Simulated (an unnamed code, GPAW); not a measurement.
TePtSe sheet (P3m1):

```
Pt Te Se
1.0
     3.92625    0.00000    0.00000
    -1.96312    3.40023    0.00000
     0.00000    0.00000   18.51915
Pt Te Se
1 1 1
Direct
  0.33333 0.66667 0.50306
  0.66667 0.33333 0.42722
  0.00000 0.00000 0.57278
```

**Question.** How large are the leading components of χ(2) far below the gap, by density functional theory with RPBE, without spin-orbit coupling?

**Answer.** By program:

```tsv
component	GPAW, RPBE, without local fields, mesh 18×18×1 (nm·pm/V)
xxy	150.5
xxz	93.3
zxx	136.9
zzz	18.8
```

Sizes are given without sign. The space group P3m1 has no centre of inversion. Far below the gap xxz and zxx should agree (Kleinman symmetry); where they don't, the sum isn't converged. A semilocal gap that is too small makes χ(2) too large.

Note: cells built here by substitution need not match a known phase.

Wall times in the study that this comes from, which may hold more runs than are used here (RPBE, TePtSe, 3 atoms), all on 1 thread of Arm Neoverse V2, shared host:

| program | run | k-mesh | cutoff | wall time |
| --- | --- | --- | --- | --- |
| unnamed code | cell relaxation | 7×7×1 | 420 eV | 42 s |

Each time is that of one step. Some steps read the files of earlier runs, which need not all be listed here.

[Logs are printed without paths, hosts, clocks, repeated set-up lines and the standing remarks that a program may print on its own settings, such as how far it seeks lower states.]
